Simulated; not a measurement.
## TiNbAlC (P-3m1) as a conductor: channels at the Fermi level

Is TiNbAlC (P-3m1) a good ballistic conductor along one low-index direction?

Program: an electronic-structure code. Level of theory: plane-wave DFT, LDA, PAW files; ballistic transport by layer matching (Landauer), zero bias. Results are calculated unless marked as measured.

## 1. The structure

Symmetry: P-3m1, No. 164, trigonal system. The conventional cell has a = 3.103 Å, b = 3.103 Å, c = 13.833 Å, α = 90.00°, β = 90.00°, γ = 120.00°. Nearest to Ti lie 3 C at 2.12 Å and 3 Al at 2.88 Å and 3 Ti at 2.90 Å. Nearest to Al lie 3 Ti at 2.88 Å and 3 Nb at 2.89 Å and 6 Al at 3.10 Å. Nb has 3 C at 2.18 Å and 3 Al at 2.89 Å nearest. Nearest to C lie 6 Nb at 2.18 Å. C has 6 Ti at 2.12 Å nearest. Farther neighbours are not listed.

## 2. Ground state

A single point of the primitive cell comes first: the pressure and the density of states show where the cell and the Fermi level stand.

input.yaml reads:

```yaml
crystal:
  lattice:
    - [3.1032541746, 0.0, 0.0]
    - [-1.5516270873, 2.6874969496, 0.0]
    - [0.0, 0.0, 13.833472]
  atoms:
    - { symbol: Ti, position: [0.6666666667, 0.3333333333, 0.917605] }
    - { symbol: Ti, position: [0.3333333333, 0.6666666667, 0.082395] }
    - { symbol: Al, position: [0.3333333333, 0.6666666667, 0.754383] }
    - { symbol: Al, position: [0.6666666667, 0.3333333333, 0.245617] }
    - { symbol: Nb, position: [0.3333333333, 0.6666666667, 0.409969] }
    - { symbol: Nb, position: [0.6666666667, 0.3333333333, 0.590031] }
    - { symbol: C, position: [0.0, 0.0, 0.5] }
    - { symbol: C, position: [0.0, 0.0, 0.0] }
hamiltonian:
  xc: lda
scf:
  occupations: { method: methfessel_paxton, width: 0.1 }
kpoints:
  mp_grid: { grid: [15, 15, 3] }
output:
  dos: { projected: false, e_range: [-8, 6], de: 0.05 }
  forces: true
  stress: true
```

Launch:

```bash
$ dft run input.yaml --threads 2 --pin off --max-ram 4096MiB --backend cpu --events-out ev --progress --plain --runs-dir out
```

Numbers of over 12 decimals in the logs are rounded to 6 here.

Log:

```text
Engine: dft, aarch64-unknown-linux-gnu
Pseudopotentials: kind: paw
Pseudopotential: Ti, paw, valence charge 12, recommended cutoff 420 eV (normal), Ti.paw
Pseudopotential: Al, paw, valence charge 3, recommended cutoff 420 eV (normal), Al.paw
Pseudopotential: Nb, paw, valence charge 13, recommended cutoff 420 eV (normal), Nb.paw
Pseudopotential: C, paw, valence charge 4, recommended cutoff 420 eV (normal), C.paw
Functional definition: SPW92
  exchange = slater_x
  correlation = pw_c
Crystal: 8 atoms, lattice volume = 115.371 Å³
Basis set: ecut = 420 eV, 2231 PW (Γ)
Bands: 40, of which v1, the nominal top of the filled ones, is band 32 counted from 1 (31 counted from 0)
Symmetry: 12 space group operations
Space group: P-3m1 (ITA 164), of the structure as read, at distance tolerance 4.9e-5 Å
k-points: 73 of 675
Non-local potential: Ti, projectors of the file, l = 0: 3, l = 1: 2, l = 2: 3, l = 3: 1
Non-local potential: Al, projectors of the file, l = 0: 2, l = 1: 2, l = 2: 1
Non-local potential: Nb, projectors of the file, l = 0: 3, l = 1: 2, l = 2: 2, l = 3: 1
Non-local potential: C, projectors of the file, l = 0: 2, l = 1: 2, l = 2: 1
PAW form: soft (Blöchl's): semilocal exchange-correlation on the pseudo side does not see the compensation charge
PAW frozen core: Ti, regenerated for the run's functional, and the local potential with it (the file was generated under x = pbe(κ = 0.804, μ = 0.219515), c = pbe(β = 0.066725))
PAW frozen core: Al, regenerated for the run's functional, and the local potential with it (the file was generated under x = pbe(κ = 0.804, μ = 0.219515), c = pbe(β = 0.066725))
PAW frozen core: Nb, regenerated for the run's functional, and the local potential with it (the file was generated under x = pbe(κ = 0.804, μ = 0.219515), c = pbe(β = 0.066725))
PAW frozen core: C, regenerated for the run's functional, and the local potential with it (the file was generated under x = pbe(κ = 0.804, μ = 0.219515), c = pbe(β = 0.066725))
PAW one-centre angular grid: Ti, 590 points (default); XC on 64 Gauss nodes
PAW one-centre angular grid: Al, 110 points (default); XC on 64 Gauss nodes
PAW one-centre angular grid: Nb, 590 points (default); XC on 64 Gauss nodes
PAW one-centre angular grid: C, 110 points (default); XC on 64 Gauss nodes
Initial density: superposition of atomic densities (neutral atoms: chi_scale 0, normalization atom), corrected by the library's trained network
Initial wavefunctions: pseudopotential atomic-orbital guess
Functional: x = slater, c = lda
SCF iter   1: F=—  HF=-15302.807500 eV  |F-HF|=—  |Δ(HF+E_count)|=         —  Δρ=6.80e-3  dr2=2.89e-1  ethr=1.77e-3  ⟨swp⟩=6.0  Hψ=12108  notcnv=0
preconditioner: auto → Kerker (q_TF=auto, 2.473 Å⁻¹)  [metal: Δε(μ)=0.003 eV  Ē_g=5.606 eV  σ=0.100 eV  W_gap=0.03  n_scr=28 (ndim 8)  ℏωp=19.6 eV  f_vac=0.000  D(μ)=1.80/eV (n_scr^D=6)]
SCF iter   2: F=—  HF=-15302.799254 eV  |F-HF|=—  |Δ(HF+E_count)|=   8.25e-3  S|Δr|=    0.00e0  Δρ=3.89e-3  dr2=1.19e-1  ethr=4.51e-4  ⟨swp⟩=1.0  Hψ=3504  notcnv=0  defer=1
SCF iter   3: F=—  HF=-15302.794160 eV  |F-HF|=—  |Δ(HF+E_count)|=   5.09e-3  S|Δr|=    0.00e0  Δρ=6.25e-4  dr2=1.13e-3  ethr=1.85e-4  ⟨swp⟩=1.0  Hψ=2746  notcnv=0  defer=1
SCF iter   4: F=—  HF=-15302.793976 eV  |F-HF|=—  |Δ(HF+E_count)|=   1.84e-4  S|Δr|=    0.00e0  Δρ=2.49e-4  dr2=1.92e-4  ethr=1.77e-6  ⟨swp⟩=2.0  Hψ=3809  notcnv=0  defer=1
SCF iter   5: F=—  HF=-15302.793941 eV  |F-HF|=—  |Δ(HF+E_count)|=   3.46e-5  S|Δr|=    0.00e0  Δρ=6.52e-5  dr2=1.95e-5  ethr=3.00e-7  ⟨swp⟩=2.0  Hψ=3689  notcnv=0  defer=1
SCF iter   6: F=—  HF=-15302.793937 eV  |F-HF|=—  |Δ(HF+E_count)|=   4.14e-6  S|Δr|=    0.00e0  Δρ=1.88e-5  dr2=9.91e-7  ethr=3.05e-8  ⟨swp⟩=1.9  Hψ=3174  notcnv=0  defer=1
SCF iter   7: F=-15302.793937 eV  HF=-15302.793937 eV  |F-HF|=8.06e-8  |Δ(HF+E_count)|=   1.37e-7  S|Δr|=    0.00e0  Δρ=5.85e-6  dr2=9.44e-8  ethr=1.56e-10  ⟨swp⟩=9.6  Hψ=11544  notcnv=0
SCF 1 converged in 7 iterations: F = -15302.793937 eV  dr2 = 9.44e-8
  greatest PAW one-centre occupation: 0.999 electrons in one spin orbital (limit 2), on the Ti atom at site 1 (counted from 0), in its partial waves of l = 0
SCF converged after 7 iterations
Stability not checked: this state was not tested for a lower state beside it, because cold or Methfessel-Paxton smearing, or corrected tetrahedra, fill the levels in a way that the test cannot read (fill_not_monotonic; see scf.lower_state_search)
Free energy (F): -15302.793937 eV
Harris-Foulkes:  -15302.793937 eV  (|F-HF|=8.06e-8)
Internal energy: -15302.794901 eV  (E = F + TS)
E sigma→0 (E₀):  -15302.794178 eV
Entropy (-TS):   0.000964 eV (0.121 meV/atom)
Fermi energy:    12.717079 eV
--- Per-component energies (eV) ---
  E_band       = -520.380914
  E_kinetic    = 1557.018402
  E_local      = -5312.852376  (includes V_loc(G=0)·N_el)
  E_nonlocal   = 344.212905
  E_hartree    = 2161.882670
  E_xc         = -718.518279
  E_vxc        = -848.734859  (∫ρ·V_xc dr)
  E_paw        = -8995.203607  (= ΣΔE_a)
  E_vpaw       = -583.777145  (= ΣTr[D̂ρ^β])
  E_aug_tail   = 0.000230  (compensation charges beyond the density's cutoff)
  E_ewald      = -4341.075233
  E_core_change = 1.740387  (= ΣΔE_core)
  E_smearing   = 0.000964  (= −TS)
  E_closure    = 0.000000  (closes the sum)
  Σ components = -15302.793937   (vs F -15302.793937, Δ=0.00e0)
--- Forces (eV/Å), atoms counted from 1 ---
  atom   1  Ti     0.00000000    -0.00000000     0.50462674
  atom   2  Ti     0.00000000     0.00000000    -0.50462674
  atom   3  Al     0.00000000     0.00000000    -0.03473885
  atom   4  Al     0.00000000    -0.00000000     0.03473885
  atom   5  Nb     0.00000000     0.00000000     0.53682102
  atom   6  Nb     0.00000000    -0.00000000    -0.53682102
  atom   7  C     -0.00000000     0.00000000     0.00000000
  atom   8  C     -0.00000000    -0.00000000     0.00000000
  max |Σ_I F_I| component: 8.33e-17 eV/Å
--- Stress (GPa, compression-positive) ---
       -9.364430       0.000000      -0.000000
        0.000000      -9.364430      -0.000000
       -0.000000       0.000000      -8.685224
  P = ⅓ Tr σ = -9.1380 GPa (-91.380 kbar)
--- Band table (eV; the first three rows and the last of 73) ---
  k-point 0: bands = [... 28 lower, 11.5109, 12.3967, 12.3967, 13.2946, 13.4846, 13.4846, 13.8430, 13.8430, ... 4 higher]
  k-point 1: bands = [... 28 lower, 11.6413, 12.3967, 12.3967, 13.2939, 13.4845, 13.4845, 13.8437, 13.8437, ... 4 higher]
  k-point 2: bands = [... 28 lower, 11.5778, 12.1939, 12.4974, 13.2952, 13.3783, 13.5356, 13.5945, 13.7435, ... 4 higher]
  k-point 72: bands = [... 28 lower, 11.2153, 11.2153, 11.5609, 11.5609, 12.2654, 12.8234, 14.0723, 14.0723, ... 4 higher]
```

Run time: 13 s. Hardware: 2 threads of Arm Neoverse V1, shared host; peak memory 0.55 GiB.

In the SCF lines HF is the Harris–Foulkes energy and dr2 the Hartree energy of the density residual, in eV; the loop may stop once dr2 is under the threshold and the program's other checks hold. Hψ counts applications of the Hamiltonian.

This step gave:

```yaml
free_energy: -15302.7939 eV
energy_at_zero_smearing: -15302.7942 eV
fermi_energy: 12.72 eV
pressure: -9.138 GPa
```

The density of states has structure finer than the step of the table below, so its rows give means over 0.25 eV, whole bins alone (the curve runs from -8 to 1.45 eV). Peaks (eV: height): -4.050: 8.33, -3.700: 13.2, -2.750: 10.2, -2.350: 10.6, -1.700: 10.4, -1.500: 7.14, -1.050: 12.0.

Cut short of the highest computed levels, where the bands run out. The density of states by energy, zero at the Fermi level; means over each step:

```
energy (eV)  density of states (states/eV a cell)
      -7.75                                 0.342
      -7.50                                 0.688
      -7.25                                 0.961
      -7.00                                 0.984
      -6.75                                  1.03
      -6.50                                  1.11
      -6.25                                  1.39
      -6.00                                  2.44
      -5.75                                  1.90
      -5.50                                  1.82
      -5.25                                  1.93
      -5.00                                  3.73
      -4.75                                  4.46
      -4.50                                  3.85
      -4.25                                  4.86
      -4.00                                  6.23
      -3.75                                  7.13
      -3.50                                  3.12
      -3.25                                  2.38
      -3.00                                  4.60
      -2.75                                  6.40
      -2.50                                  5.12
      -2.25                                  5.31
      -2.00                                  4.10
      -1.75                                  5.94
      -1.50                                  4.82
      -1.25                                  4.77
      -1.00                                  7.48
      -0.75                                  5.87
      -0.50                                  3.67
      -0.25                                  2.86
       0.00                                  2.45
       0.25                                  2.48
       0.50                                  4.01
       0.75                                  4.43
       1.00                                  4.81
       1.25                                  5.72
```

The pressure of -9.1 GPa shows that this functional would shrink the cell, by an amount that the stiffness sets; the lattice is kept as given.

## 3. Current along the normal of (001)

The cell is set up so that its first two vectors span the (001) plane. A perfect crystal passes every channel, so the count of right-moving states at the Fermi level is the result. The mesh across the current, 28×28, is finer than the density's, because channels open and close sharply across the zone. Energies from -0.27 to 0.27 eV in steps of 0.036 eV cover the slope of the Fermi function at 300 K, so the program can form a conductance.

System of this step: TiNbAlC. It takes space group P-3m1 (No. 164, trigonal). Conventional cell: a = 3.103 Å, b = 3.103 Å, c = 13.833 Å, α = 90.00°, β = 90.00°, γ = 120.00°. C has 6 Ti at 2.12 Å nearest. Ti has 3 C at 2.12 Å and 3 Al at 2.88 Å and 3 Ti at 2.90 Å nearest. Nearest to Al lie 3 Ti at 2.88 Å and 3 Nb at 2.89 Å and 6 Al at 3.10 Å. Nb has 3 C at 2.18 Å and 3 Al at 2.89 Å nearest. C has 6 Nb at 2.18 Å nearest. built on the (0 0 1) plane. Farther neighbours are not listed.

input.yaml reads:

```yaml
crystal:
  lattice:
    - [3.1032541746, 0.0, 0.0]
    - [-1.5516270873, 2.6874969496, 0.0]
    - [0.0, 0.0, 13.833472]
  atoms:
    - { symbol: C, position: [0.0, 0.0, 0.0] }
    - { symbol: Ti, position: [0.6666666667, 0.3333333333, 0.082395] }
    - { symbol: Al, position: [0.3333333333, 0.6666666667, 0.245617] }
    - { symbol: Nb, position: [0.6666666667, 0.3333333333, 0.409969] }
    - { symbol: C, position: [0.0, 0.0, 0.5] }
    - { symbol: Nb, position: [0.3333333333, 0.6666666667, 0.590031] }
    - { symbol: Al, position: [0.6666666667, 0.3333333333, 0.754383] }
    - { symbol: Ti, position: [0.3333333333, 0.6666666667, 0.917605] }
hamiltonian:
  xc: lda
scf:
  occupations: { method: methfessel_paxton, width: 0.1 }
kpoints:
  mp_grid: { grid: [15, 15, 3] }
output:
  transmission:
    leads: [[0, 0]]
    kmesh: [28, 28]
    e_range: [-0.27, 0.27]
    de: 0.036
```

Log:

```text
[...]
Crystal: 8 atoms, lattice volume = 115.371 Å³
Basis set: ecut = 420 eV, 2231 PW (Γ)
Bands: 40, of which v1, the nominal top of the filled ones, is band 32 counted from 1 (31 counted from 0)
Symmetry: 12 space group operations
[...]
k-points: 73 of 675
[...]
SCF iter   1: F=—  HF=-15302.807488 eV  |F-HF|=—  |Δ(HF+E_count)|=         —  Δρ=6.81e-3  dr2=2.89e-1  ethr=1.77e-3  ⟨swp⟩=6.0  Hψ=12094  notcnv=0
[...]
SCF iter   7: F=-15302.793937 eV  HF=-15302.793937 eV  |F-HF|=7.97e-8  |Δ(HF+E_count)|=   1.36e-7  S|Δr|=    0.00e0  Δρ=5.82e-6  dr2=9.32e-8  ethr=1.56e-10  ⟨swp⟩=8.2  Hψ=8746  notcnv=0
SCF 1 converged in 7 iterations: F = -15302.793937 eV  dr2 = 9.32e-8
[...]
transmission: 160 of 1600 steps passed
transmission: 320 of 1600 steps passed
[...]
transmission: 1600 of 1600 steps passed
SCF converged after 7 iterations
[...]
Free energy (F): -15302.793937 eV
[...]
Internal energy: -15302.794901 eV  (E = F + TS)
E sigma→0 (E₀):  -15302.794178 eV
Entropy (-TS):   0.000964 eV (0.121 meV/atom)
Fermi energy:    12.717079 eV
[...]
--- Band table (eV; the first three rows and the last of 73) ---
  k-point 0: bands = [... 28 lower, 11.5109, 12.3967, 12.3967, 13.2946, 13.4846, 13.4846, 13.8430, 13.8430, ... 4 higher]
  k-point 1: bands = [... 28 lower, 11.6413, 12.3967, 12.3967, 13.2939, 13.4845, 13.4845, 13.8437, 13.8437, ... 4 higher]
  k-point 2: bands = [... 28 lower, 11.5778, 12.1939, 12.4974, 13.2952, 13.3783, 13.5356, 13.5945, 13.7435, ... 4 higher]
  k-point 72: bands = [... 28 lower, 11.2153, 11.2153, 11.5609, 11.5609, 12.2654, 12.8234, 14.0723, 14.0723, ... 4 higher]
--- Transmission ---
  basis      : 73 plane waves across, 20 finite elements along
  points     : 80, standing for a mesh of 28 x 28
  filling    : by the input's occupations and mesh, since the crystals that have channels conduct as metals do. If one of these is a semiconductor, that mesh has misplaced its level
  energies   : 16 from -0.270000 to 0.270000 eV about the Fermi level, 0.036000 eV apart; the leads are filled to 0.000000 eV, and channels, transmission and decay are at 0.018000 eV
  crystal 0  : Al2Ti2C2Nb2, at the sites [0, 0], period 13.8335 Å: whole cells are its period
    offset         : up to 0.0000 Å between an atom of the period and one for which it stands
    filled         : 47.5 meV over the level at which it is neutral
    channels       : 1.530612e-1 a spin
    conductance    : 1.0549e14 S/m² at 300 K; may be off by some 0.1 % by where its bands' edges are placed, 29.1 % from the k-mesh, 25.9 % from the distance to neutral
    slowest decay  : 0.0051 /Å at (0.1786, 0.1786)
```

Wall time 3.9 min (2 threads); peak memory 0.55 GiB; 4.6 min of CPU time.

This step gave:

| Property | Result |
| --- | --- |
| cell area | 8.340 Å² |
| ballistic conductance of the lead | 1.05e14 S/m² |
| estimated errors of the lead's conductance | 0.1, 29.1, 25.9 % (band edges, k-mesh, distance from neutral) |
| lead conductance per cell | 0.1135 G₀ |

Per spin. Table of open channels, zone mean, lead by energy, zero at the Fermi level:

```
energy (eV)  open channels, zone mean, lead
     -0.270                           0.199
     -0.234                           0.199
     -0.198                           0.168
     -0.162                           0.168
     -0.126                           0.115
     -0.090                          0.0536
     -0.054                          0.0536
     -0.018                          0.0918
      0.018                           0.153
      0.054                           0.145
      0.090                          0.0918
      0.126                           0.130
      0.162                           0.138
      0.198                           0.115
      0.234                           0.184
      0.270                           0.245
```

Open channels over k1 and k2. At -0.0180 eV from the Fermi level (the log's summary may quote the solved energy on the other side of it).

Ten even steps from '0' (0.00) to '9' (1.00), each cell a mean:
```
0000000222000000000000000000
0000000599000000000000000000
0000000039000000000000060000
0000000001000000000000097000
0020000000000000000200000000
0095000005555500000950000000
0099700072222207000997000000
0000000090000000710000000000
0000000090000000063000000000
0000000090000000004500000000
0000000020000000000200000000
0000000007200000000090000000
0000000000540000000090000000
0000000000036000000090000000
0000000788001700000090007880
0000000079000007777700000790
0000000005000000000000000050
0000770000000000000000000000
0000080000000000000910000000
0000000000000000000993000000
0000000000000000000444000000
0000000000000000000000000000
```
Columns: k1 (b1) from -0.5 to 0.464; rows upwards: k2 (b2) from -0.5 to 0.464.

K parallel (0, 0); listed up to 1.303 Å⁻¹. The Im kz of the slowest decaying states by energy, zero at the Fermi level:

```
energy (eV)  decay 1 (Å⁻¹)  decay 2 (Å⁻¹)  decay 3 (Å⁻¹)  decay 4 (Å⁻¹)
     -0.270          0.341          0.583          0.762           1.05
     -0.234          0.348          0.616          0.758           1.05
     -0.198          0.354          0.635          0.753           1.04
     -0.162          0.360          0.648          0.748           1.04
     -0.126          0.366          0.656          0.743           1.03
     -0.090          0.371          0.662          0.738           1.03
     -0.054          0.377          0.666          0.733           1.02
     -0.018          0.382          0.668          0.727           1.02
      0.018          0.387          0.670          0.722           1.01
      0.054          0.392          0.670          0.716           1.01
      0.090          0.396          0.669          0.710           1.00
      0.126          0.401          0.668          0.704          0.965
      0.162          0.405          0.666          0.697          0.935
      0.198          0.408          0.663          0.691          0.912
      0.234          0.412          0.660          0.684          0.891
      0.270          0.414          0.656          0.677          0.871
```

The program's largest error estimate for it is 29 %, from the k-mesh.

By hand: G/A = G0 N/A = 7.748×10⁻⁵ S × 0.1135 / 8.340×10⁻²⁰ m² = 0.105×10¹⁵ S/m², with N the thermal mean of the channels per spin.

[end of part 1 of 2]

[Logs are printed without paths, hosts, clocks, repeated set-up lines and the standing remarks that a program may print on its own settings, such as how far it seeks lower states.]

[Hosts, paths, dates, database ids (printed as entryN), source tags and the programs' standing remarks are cut or masked in the printed files.]
